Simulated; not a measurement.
# Charge state 0 of Cl_O in In2O3 (R-3c), part 2 of 2

How does the lattice of In2O3 (R-3c) respond to Cl_O at charge 0, and which states lie at the filling edge? The model is a cell of 80 host atoms with 1 O taken out and 1 Cl put in.

Plane-wave PAW DFT, r2SCAN; relaxation and single points of a defect supercell.

So far: The starting structure; Geometry, r2SCAN.

### 3. Levels and charges at this geometry

Level of this step: plane-wave PAW DFT, r2SCAN; single point of a neutral defect supercell on the structure relaxed with r2SCAN; PAW set soft_1.

The relaxed structure is kept and the sampling changed to a 2×2×2 shifted mesh. This run also reports how far each state near the gap is spread, and the spin density at the nuclei.

The sampling is now a 2×2×2 shifted mesh.

q0_M1.point/input.yaml reads:

```yaml
crystal:
  checkpoint: "../q0_M1.relax.run"
  host: checkpoint
basis:
  ecutwfc: 500
  xc_grid: 2
hamiltonian:
  xc: r2scan
  pseudopotentials: { kind: paw, paw: { folder: soft_1 } }
kpoints:
  mp_grid: { grid: [2, 2, 2], shift: [0.5, 0.5, 0.5] }
magnetization:
  spin_polarized: true
  initial_magnetization: 1
  spin_locking: { lock_magnetization: hard }
scf:
  occupations: { method: fermi_dirac, width: 0.01 }
  max_iter: 80
output:
  forces: true
  eigenvalues: true
  charged_corrections:
    epsilon: [5.22, 5.22, 4.98]
    static_epsilon: [12.14, 12.14, 15.15]
    defect_position: [0.523294, 0.375, 0.726706]
  eigenstates: { localisation: true }
  populations: true
  efg: {}
checkpoint:
  read: "../q0_M1.relax.run"
  write: "../q0_M1.point.run"
  compress: false
  write_wavefunctions: false
  write_every: 100000
```

The run is started by

```sh
dft run input.yaml --threads 4 --pin off --max-ram 15073MiB --backend cpu --events-out ev --progress --plain --runs-dir out
```

Numbers of over 12 decimals in the logs are rounded to 6 here.

What it wrote:

```text
[...]
crystal.checkpoint: the structure is that of <dir>, a `relax` run, at its step 5: its result, under r2scan at a charge of 0 e; 80 atoms read, 0 with a starting moment; crystal.structure_sha256 for this input is
In: output.efg is read without spin–orbit coupling, which moves field gradients at and beside such atoms by some per cent and up to a factor of two; PAW files take it under magnetization.noncollinear and magnetization.spin_orbit
[...]
Crystal: 80 atoms, lattice volume = 1020.616 Å³
Basis set: ecut = 500 eV, 25859 PW (Γ), exchange–correlation on 180×180×180 points (8 copies of the dense FFT grid, shifted against one another)
Bands: 433, of which v1, the nominal top of the filled ones, is band 353 counted from 1 (352 counted from 0)
Symmetry: 1 space group operations
[...]
k-points: 4 of 8 (time reversal used)
[...]
Stability of the state it starts from, as read at its close in the collinear treatment: not read, because the mixer in use, unlike msr1, does not test its closes by its own steps (another_mixer); its run was given moments
Starting moments: Σ|m| = 1 μB on 80 of 80 sites; this step starts from the density that it was given
[...]
SCF iter   8: F=-207407.654520 eV  HF=-207407.654520 eV  |F-HF|=1.52e-8  |Δ(HF+E_count)|=   1.44e-7  Δρ=7.12e-7 (↑7.12e-7 ↓5.82e-7)  dr2=1.39e-8  dr2_τ=1.56e-10  dr2_m=3.48e-10  M=1.000 μB ∫|m|=1.055 μB  ethr=1.42e-11  ⟨swp⟩=5.6  Hψ=10086  notcnv=0
SCF 1 converged in 8 iterations: F = -207407.654520 eV  dr2 = 1.39e-8
[...]
this state was not tested for a lower state beside it, because the mixer in use, unlike msr1, does not test its closes by its own steps (another_mixer; see scf.mixing.algorithm and scf.lower_state_search)
SCF converged after 8 iterations
Magnetization: 1.0000 μB (353.0000 up, 352.0000 down)
Absolute magnetization: 1.0300 μB (∫|ρ↑−ρ↓|, with the PAW one-centre terms)
[...]
Per-site moments (μB) at R_I (Å): [(0.00340546, 0.875318), (0.00414058, 0.878041), (0.00335991, 0.868794), [... 77 left out ...]
Free energy (F): -207407.654520 eV
[...]
Internal energy: -207407.654520 eV  (E = F + TS)
E sigma→0 (E₀):  -207407.654520 eV
Fermi energy:    11.376506 (↑ 12.148151, ↓ 9.756066) eV
[...]
--- Forces (eV/Å), atoms counted from 1 ---
  atom   1  In     0.00237995     0.00077725    -0.00133102
  atom   2  In     0.00091209    -0.00306197     0.00446206
  [... 3 atoms left out ...]
  atom   6  O     -0.01078921     0.01326463    -0.00013469
  [... 4 atoms left out ...]
  atom  11  In     0.00113000     0.00281815    -0.00806955
  atom  12  In     0.00016109     0.00254066     0.00532965
  [... 5 atoms left out ...]
  atom  18  O      0.01246391     0.01136422    -0.00633911
  [... 18 atoms left out ...]
  atom  37  O      0.01799658    -0.00337318     0.00170398
  atom  38  O      0.00413242     0.01751912     0.00776357
  [... 14 atoms left out ...]
  atom  53  In     0.00397781     0.00054003    -0.00132866
  [... 1 atom left out ...]
  atom  55  Cl    -0.00628169    -0.01135270     0.00150270
  [... 4 atoms left out ...]
  atom  60  O      0.01411426    -0.01790502     0.00373475
  [... 13 atoms left out ...]
  atom  74  In    -0.00059399     0.00240931    -0.00017030
  [... 6 atoms left out ...]
  max |Σ_I F_I| component: 6.03e-4 eV/Å
--- PAW observables at the nuclei: V_zz in 10²¹ V/m², potentials from the cell's mean, atoms counted from 1 ---
  [... 10 lines on atoms farther from the defect left out ...]
  atom   6  O  V_zz =    -3.481111   η = 0.9030   by run symmetry: allowed
            electrostatic potential = -627.607781 V   contact ρ = 2156.846555 e/Å³   contact ρ_s (e/Å³): all electrons +0.395206, valence +0.390014
  [... 8 lines on atoms farther from the defect left out ...]
  atom  11  In V_zz =    +8.892251   η = 0.4969   by run symmetry: allowed
[...]
atom  12  In V_zz =    +8.903700   η = 0.4952   by run symmetry: allowed
[...]
atom  18  O  V_zz =    -4.526579   η = 0.4494   by run symmetry: allowed
[...]
atom  37  O  V_zz =    -3.480566   η = 0.9033   by run symmetry: allowed
[...]
atom  38  O  V_zz =    -4.528388   η = 0.4494   by run symmetry: allowed
[...]
atom  53  In V_zz =    +5.589994   η = 0.7732   by run symmetry: allowed
[...]
atom  55  Cl V_zz =    -6.057605   η = 0.9979   by run symmetry: allowed
[...]
atom  60  O  V_zz =    -4.203259   η = 0.7461   by run symmetry: allowed
[...]
atom  74  In V_zz =    +5.595485   η = 0.7720   by run symmetry: allowed
[...]
--- Band table (eV; the first three rows and the last of 8) ---
[...]
[... further k-points left out ...]
--- Löwdin populations: 80 sites ---
  site symbol       q [e]    m [muB]
     0     In     11.7520     0.0166
     1     In     11.7556     0.0190
  [... 3 atoms left out ...]
     5      O      6.7864     0.0093
  [... 4 atoms left out ...]
    10     In     11.8017     0.0207
    11     In     11.8017     0.0207
  [... 5 atoms left out ...]
    17      O      6.7877     0.0094
  [... 18 atoms left out ...]
    36      O      6.7864     0.0093
    37      O      6.7877     0.0094
  [... 14 atoms left out ...]
    52     In     11.8221     0.0161
  [... 1 atom left out ...]
    54     Cl      7.0593     0.0064
  [... 4 atoms left out ...]
    59      O      6.7848     0.0093
  [... 13 atoms left out ...]
    73     In     11.8221     0.0161
  [... 6 atoms left out ...]
  spilling = 0.003708 (of n_electrons = 705.000000)
```

Wall time 7.7 min (4 threads of Arm Neoverse V2, shared host); peak memory 11 GiB; 30 min of CPU time.

Under r2SCAN at a 2×2×2 shifted mesh the largest force component on this structure is 0.02 eV/Å.

From eigenstates.tsv, first k-point; energies on the run's zero. The participation number counts the atoms that a state is spread over, of 80; bands count from 0.

| spin | band | energy (eV) | occupation | participation | largest share on | share |
| --- | --- | --- | --- | --- | --- | --- |
| down | 346 | 8.536 | 1.00 | 41.4 | O19 | 0.04 |
| down | 347 | 8.549 | 1.00 | 40.0 | O47 | 0.06 |
| down | 348 | 8.557 | 1.00 | 45.0 | O20 | 0.04 |
| down | 349 | 8.592 | 1.00 | 44.3 | O30 | 0.04 |
| down | 350 | 8.601 | 1.00 | 34.7 | O17 | 0.05 |
| down | 351 | 8.612 | 1.00 | 35.7 | O27 | 0.05 |
| down | 352 | 10.889 | 0.00 | 79.4 | In11 | 0.02 |
| down | 353 | 12.704 | 0.00 | 79.3 | In11 | 0.02 |
| down | 354 | 13.915 | 0.00 | 54.6 | In12 | 0.05 |
| down | 355 | 13.995 | 0.00 | 69.6 | In54 | 0.02 |
| down | 356 | 14.024 | 0.00 | 69.8 | In44 | 0.03 |
| up | 347 | 8.532 | 1.00 | 39.6 | O47 | 0.06 |
| up | 348 | 8.540 | 1.00 | 44.7 | O20 | 0.04 |
| up | 349 | 8.575 | 1.00 | 44.6 | O30 | 0.04 |
| up | 350 | 8.582 | 1.00 | 34.6 | O17 | 0.05 |
| up | 351 | 8.594 | 1.00 | 35.5 | O30 | 0.05 |
| up | 352 | 10.853 | 1.00 | 79.4 | In11 | 0.02 |
| up | 353 | 12.670 | 0.00 | 79.3 | In11 | 0.02 |
| up | 354 | 13.877 | 0.00 | 54.0 | In12 | 0.06 |
| up | 355 | 13.959 | 0.00 | 69.5 | In54 | 0.02 |
| up | 356 | 13.989 | 0.00 | 69.8 | In44 | 0.03 |
| up | 357 | 14.102 | 0.00 | 66.7 | In74 | 0.03 |

Valence electrons by atom (Löwdin), nearest atoms first, with the excess over far atoms of the same element, which can also hold differences between inequivalent host sites (the log counts sites from 0):

| atom | distance from the centre (Å) | electrons | excess |
| --- | --- | --- | --- |
| Cl55 | 0.20 | 7.059 | - |
| In12 | 2.44 | 11.802 | 0.049 |
| In11 | 2.45 | 11.802 | 0.049 |
| In74 | 2.52 | 11.822 | 0.070 |
| In53 | 2.52 | 11.822 | 0.070 |
| O6 | 2.80 | 6.786 | 0.000 |
| O37 | 2.80 | 6.786 | 0.000 |
| O38 | 2.96 | 6.788 | 0.001 |

The atoms' spheres hold 0.51 of the 1 μB, none over 0.01 μB.

Isotropic hyperfine couplings from the contact spin densities (Fermi contact term with core polarisation, no dipolar part), the largest:

| atom | isotope | distance from the centre (Å) | contact spin density (e/Å³) | A (MHz) |
| --- | --- | --- | --- | --- |
| In12 | 115In | 2.44 | 2.96 | 432.0 |
| In11 | 115In | 2.45 | 2.96 | 431.6 |
| In44 | 115In | 3.63 | 2.87 | 418.5 |
| In33 | 115In | 3.64 | 2.86 | 418.1 |
| In51 | 115In | 3.78 | 2.82 | 411.7 |
| In2 | 115In | 3.79 | 2.82 | 411.4 |
| In73 | 115In | 4.53 | 2.71 | 395.7 |
| In54 | 115In | 4.54 | 2.71 | 395.5 |
| In42 | 115In | 4.19 | 2.61 | 381.7 |
| In41 | 115In | 4.19 | 2.61 | 381.5 |

### 4. Outcome

| Quantity | Value |
| --- | --- |
| charge | 0 |
| total moment | 1.00 μB, locked in the input |
| energy gained in the first finished relaxation of this state as set up | 5.52 eV, from the randomly displaced start |
| largest displacement from the ideal sites | 0.39 Å |
| neighbours of Cl55 | In 2.42, In 2.42, In 2.59, In 2.59, O 2.98, O 2.98, O 3.01, O 3.01 Å |
| move of Cl55 off its site | 0.20 Å |
| states at the filling edge | highest filled above lowest empty |

**Reading.** At charge 0 the cell relaxes by 5.52 eV from its start (a figure that depends in part on that start) in its first finished relaxation; after the last one (r2SCAN) atoms stand up to 0.39 Å from the ideal sites. The energy fell by 5.522 eV from the randomly displaced start; against the sites as typed, In74 ends farthest off, by 0.39 Å, once the mean shift is taken out. Under r2SCAN at a 2×2×2 shifted mesh, the highest filled level lies above the lowest empty one, over k-points or spin channels, under a smearing of 0.01 eV. Under r2SCAN the spin or a carrier reads as spread out; as far as it is, those hyperfine couplings shrink as the cell grows and aren't those of a centre alone. Keep in mind: r2SCAN makes the gap too small and tends to spread out bound carriers; spin–orbit coupling, which can matter with heavy atoms, is left out.

[Logs are printed without paths, hosts, clocks, repeated set-up lines and the standing remarks that a program may print on its own settings, such as how far it seeks lower states.]

[Hosts, paths, dates, database ids (printed as entryN), source tags and the programs' standing remarks are cut or masked in the printed files.]

[A defect's name tells the site on which it was built; relaxed atoms can leave that site.]

[For some hosts the program warned that the k-mesh of the response run may be too coarse for force constants and the static dielectric constant; such warnings are not shown here.]
